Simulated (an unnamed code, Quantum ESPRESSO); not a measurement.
# SnO2 (P4_2/mnm): zone-centre phonons, part 3 of 5

Wanted: the vibrations of SnO2 (P4_2/mnm) at Γ, by two programs.

Quantum ESPRESSO 7.5; DFT LDA, scalar-relativistic, plane waves, PseudoDojo norm-conserving pseudopotentials.

So far. Step 5 (Zone-centre response): The acoustic modes at Γ come out as far as 3.3 cm⁻¹ from zero, where they should vanish, a small numerical error; the Born charges miss their sum rule by 0.022 e, which is fair. Step 6 (Zone-centre analysis): The rule moves no optical mode by more than 0.1 cm⁻¹. The relaxed cell has a = 4.724, c = 3.195 Å (conventional setting).

## Step 8: Sum rules set otherwise (asr simple)

The rule can be imposed in more than one way; the choices should agree where the raw error is small.

Contents of dynmat.in:

```
 &input
    fildyn='g.dyn',
    asr='simple',
    fileig='dynmat.eig',
    lperm=.true.,
 /
```

Run with:

```sh
dynmat.x -in dynmat.in > dynmat.out
```

Output:

```text
[banner, memory and clock lines left out]
Program DYNMAT v.7.5

     Reading Dynamical Matrix from file g.dyn
     ...Force constants read
     ...epsilon and Z* read
     A direction for q was not specified:TO-LO splitting will be absent

     Polarizability (A^3 units)
     multiply by 0.452028 for Clausius-Mossotti correction
        20.226865    0.000000    0.000000
         0.000000   20.226865    0.000000
         0.000000    0.000000   21.455976

     IR activities are in (D/A)^2/amu units

# mode   [cm-1]    [THz]      IR
    1     -0.00   -0.0000    0.0000
    2      0.00    0.0000    0.0000
    3      0.00    0.0000    0.0000
    4    101.58    3.0454    0.0000
    5    146.37    4.3881    0.0000
    6    222.70    6.6763    9.7020
    7    222.70    6.6763    9.7020
    8    280.59    8.4120    2.2540
    9    280.59    8.4120    2.2540
   10    347.12   10.4064    0.0000
   11    463.40   13.8923   37.9476
   12    468.93   14.0581    0.0000
   13    468.93   14.0581    0.0000
   14    562.79   16.8720    0.0000
   15    598.63   17.9464   22.6645
   16    598.63   17.9464   22.6645
   17    628.86   18.8527    0.0000
   18    755.89   22.6609    0.0000

Electronic dielectric permittivity tensor (relative, adimensional)
         4.564555    0.000000    0.000000
         0.000000    4.564555    0.000000
         0.000000    0.000000    4.781160

 ... with zone-center polar mode contributions
        13.163855    0.000000    0.000000
         0.000000   13.163855   -0.000000
         0.000000   -0.000000   10.066818

[end of the log left out, with the tail of the file of modes that dynmat.x writes under the same name]
```

Read from the output:

```
lowest optical zone-centre mode : 101.6 cm⁻¹
```

Zone-centre frequencies as printed; negative means imaginary. Modes:

```tsv
mode	frequency (cm⁻¹)
1	0
2	0
3	0
4	101.6
5	146.4
6	222.7
7	222.7
8	280.6
9	280.6
10	347.1
11	463.4
12	468.9
13	468.9
14	562.8
15	598.6
16	598.6
17	628.9
18	755.9
```

Against the first rule no mode moves by more than 0.2 cm⁻¹.

## Step 9: Modes along a direction of q (1 0 0)

A longitudinal polar mode sets up a macroscopic field that stiffens it; the term hangs on the direction from which q goes to zero.

Contents of dynmat.in:

```
 &input
    fildyn='g.dyn',
    asr='crystal',
    fileig='dynmat.eig',
    q(1)=1.0,
    q(2)=0.0,
    q(3)=0.0,
 /
```

Run with:

```sh
dynmat.x -in dynmat.in > dynmat.out
```

Output:

```text
[banner, memory and clock lines left out]
Program DYNMAT v.7.5

     Reading Dynamical Matrix from file g.dyn
     ...Force constants read
     ...epsilon and Z* read
     Acoustic Sum Rule: || Z*(ASR) - Z*(orig)|| =    1.245968E-02
     Acoustic Sum Rule: ||dyn(ASR) - dyn(orig)||=    8.385644E-05

     Polarizability (A^3 units)
     multiply by 0.452028 for Clausius-Mossotti correction
        20.226865    0.000000    0.000000
         0.000000   20.226865    0.000000
         0.000000    0.000000   21.455976

     IR activities are in (D/A)^2/amu units

# mode   [cm-1]    [THz]      IR
    1     -0.00   -0.0000    0.0000
    2     -0.00   -0.0000    0.0000
    3      0.00    0.0000    0.0000
    4    101.72    3.0495    0.0000
    5    146.36    4.3877    0.0000
    6    222.73    6.6773    9.7014
    7    264.09    7.9171    0.4472
    8    280.60    8.4123    2.2555
    9    328.66    9.8529    3.9903
   10    347.16   10.4076    0.0000
   11    463.39   13.8921   37.9476
   12    468.86   14.0562    0.0000
   13    468.86   14.0562    0.0000
   14    562.74   16.8706    0.0000
   15    598.65   17.9470   22.6636
   16    628.88   18.8533    0.0000
   17    732.00   21.9448   30.1830
   18    755.90   22.6614    0.0000

[end of the log left out, with the tail of the file of modes that dynmat.x writes under the same name]
```

Numbers from this step:

| Property | Result |
| --- | --- |
| highest mode moved by the LO-TO term | 732 cm⁻¹ |

Zone-centre frequencies as printed; negative means imaginary. Modes:

```tsv
mode	frequency (cm⁻¹)
1	0
2	0
3	0
4	101.7
5	146.4
6	222.7
7	264.1
8	280.6
9	328.7
10	347.2
11	463.4
12	468.9
13	468.9
14	562.7
15	598.6
16	628.9
17	732
18	755.9
```

The field moves 3 modes; the highest of them now lies at 732 cm⁻¹, where the highest that moved away lay at 599.

## Step 10: Modes along a direction of q (0 0 1)

Contents of dynmat.in:

```
 &input
    fildyn='g.dyn',
    asr='crystal',
    fileig='dynmat.eig',
    q(1)=0.0,
    q(2)=0.0,
    q(3)=1.0,
 /
```

Run with:

```sh
dynmat.x -in dynmat.in > dynmat.out
```

Output:

```text
[banner, memory and clock lines left out]
Program DYNMAT v.7.5

     Reading Dynamical Matrix from file g.dyn
     ...Force constants read
     ...epsilon and Z* read
     Acoustic Sum Rule: || Z*(ASR) - Z*(orig)|| =    1.245968E-02
     Acoustic Sum Rule: ||dyn(ASR) - dyn(orig)||=    8.385644E-05

     Polarizability (A^3 units)
     multiply by 0.452028 for Clausius-Mossotti correction
        20.226865    0.000000    0.000000
         0.000000   20.226865    0.000000
         0.000000    0.000000   21.455976

     IR activities are in (D/A)^2/amu units

# mode   [cm-1]    [THz]      IR
    1     -0.00   -0.0000    0.0000
    2     -0.00   -0.0000    0.0000
    3      0.00    0.0000    0.0000
    4    101.72    3.0495    0.0000
    5    146.36    4.3877    0.0000
    6    222.73    6.6773    9.7014
    7    222.73    6.6773    9.7014
    8    280.60    8.4123    2.2555
    9    280.60    8.4123    2.2555
   10    347.16   10.4076    0.0000
   11    468.86   14.0562    0.0000
   12    468.86   14.0562    0.0000
   13    562.74   16.8706    0.0000
   14    598.65   17.9470   22.6636
   15    598.65   17.9470   22.6636
   16    628.88   18.8533    0.0000
   17    672.40   20.1581   37.9476
   18    755.90   22.6614    0.0000

[end of the log left out, with the tail of the file of modes that dynmat.x writes under the same name]
```

This step gave:

- highest mode moved by the LO-TO term: 672.4 cm⁻¹

Zone-centre frequencies as printed; negative means imaginary. Modes:

```tsv
mode	frequency (cm⁻¹)
1	0
2	0
3	0
4	101.7
5	146.4
6	222.7
7	222.7
8	280.6
9	280.6
10	347.2
11	468.9
12	468.9
13	562.7
14	598.6
15	598.6
16	628.9
17	672.4
18	755.9
```

The field moves one mode, from 463 to 672 cm⁻¹; the others stay.

## Step 11: Modes along a direction of q (1 1 1)

Contents of dynmat.in:

```
 &input
    fildyn='g.dyn',
    asr='crystal',
    fileig='dynmat.eig',
    q(1)=1.0,
    q(2)=1.0,
    q(3)=1.0,
 /
```

Run with:

```sh
dynmat.x -in dynmat.in > dynmat.out
```

Output:

```text
[banners, grids, parts of the stress and lines that vanish by symmetry left out]
[banner, memory and clock lines left out]
Program DYNMAT v.7.5

     Reading Dynamical Matrix from file g.dyn
     ...Force constants read
     ...epsilon and Z* read
     Acoustic Sum Rule: || Z*(ASR) - Z*(orig)|| =    1.245968E-02
     Acoustic Sum Rule: ||dyn(ASR) - dyn(orig)||=    8.385644E-05

     Polarizability (A^3 units)
     multiply by 0.452028 for Clausius-Mossotti correction
        20.226865    0.000000    0.000000
         0.000000   20.226865    0.000000
         0.000000    0.000000   21.455976

     IR activities are in (D/A)^2/amu units

# mode   [cm-1]    [THz]      IR
    1     -0.00   -0.0000    0.0000
    2     -0.00   -0.0000    0.0000
[...]
17    718.44   21.5384   31.2067
   18    755.90   22.6614    0.0000

[end of the log left out, with the tail of the file of modes that dynmat.x writes under the same name]
```

This step gave:

| Item | Value |
| --- | --- |
| highest mode moved by the LO-TO term | 718.4 cm⁻¹ |

Zone-centre frequencies as printed; negative means imaginary. Modes:

```tsv
mode	frequency (cm⁻¹)
1	0
2	0
3	0
4	101.7
5	146.4
6	222.7
7	256
8	280.6
9	298.2
10	347.2
11	468.9
12	468.9
13	511.1
14	562.7
15	598.6
16	628.9
17	718.4
18	755.9
```

The field moves 4 modes; the highest of them now lies at 718 cm⁻¹, where the highest that moved away lay at 599.

(Part 3 of 5 ends here.)

[Host names and launcher messages were left out of these logs when they were recorded.]

[Logs are printed without paths, hosts, clocks, repeated set-up lines and the standing remarks that a program may print on its own settings, such as how far it seeks lower states.]

[Hosts, paths, dates, database ids (printed as entryN), source tags and the programs' standing remarks are cut or masked in the printed files.]
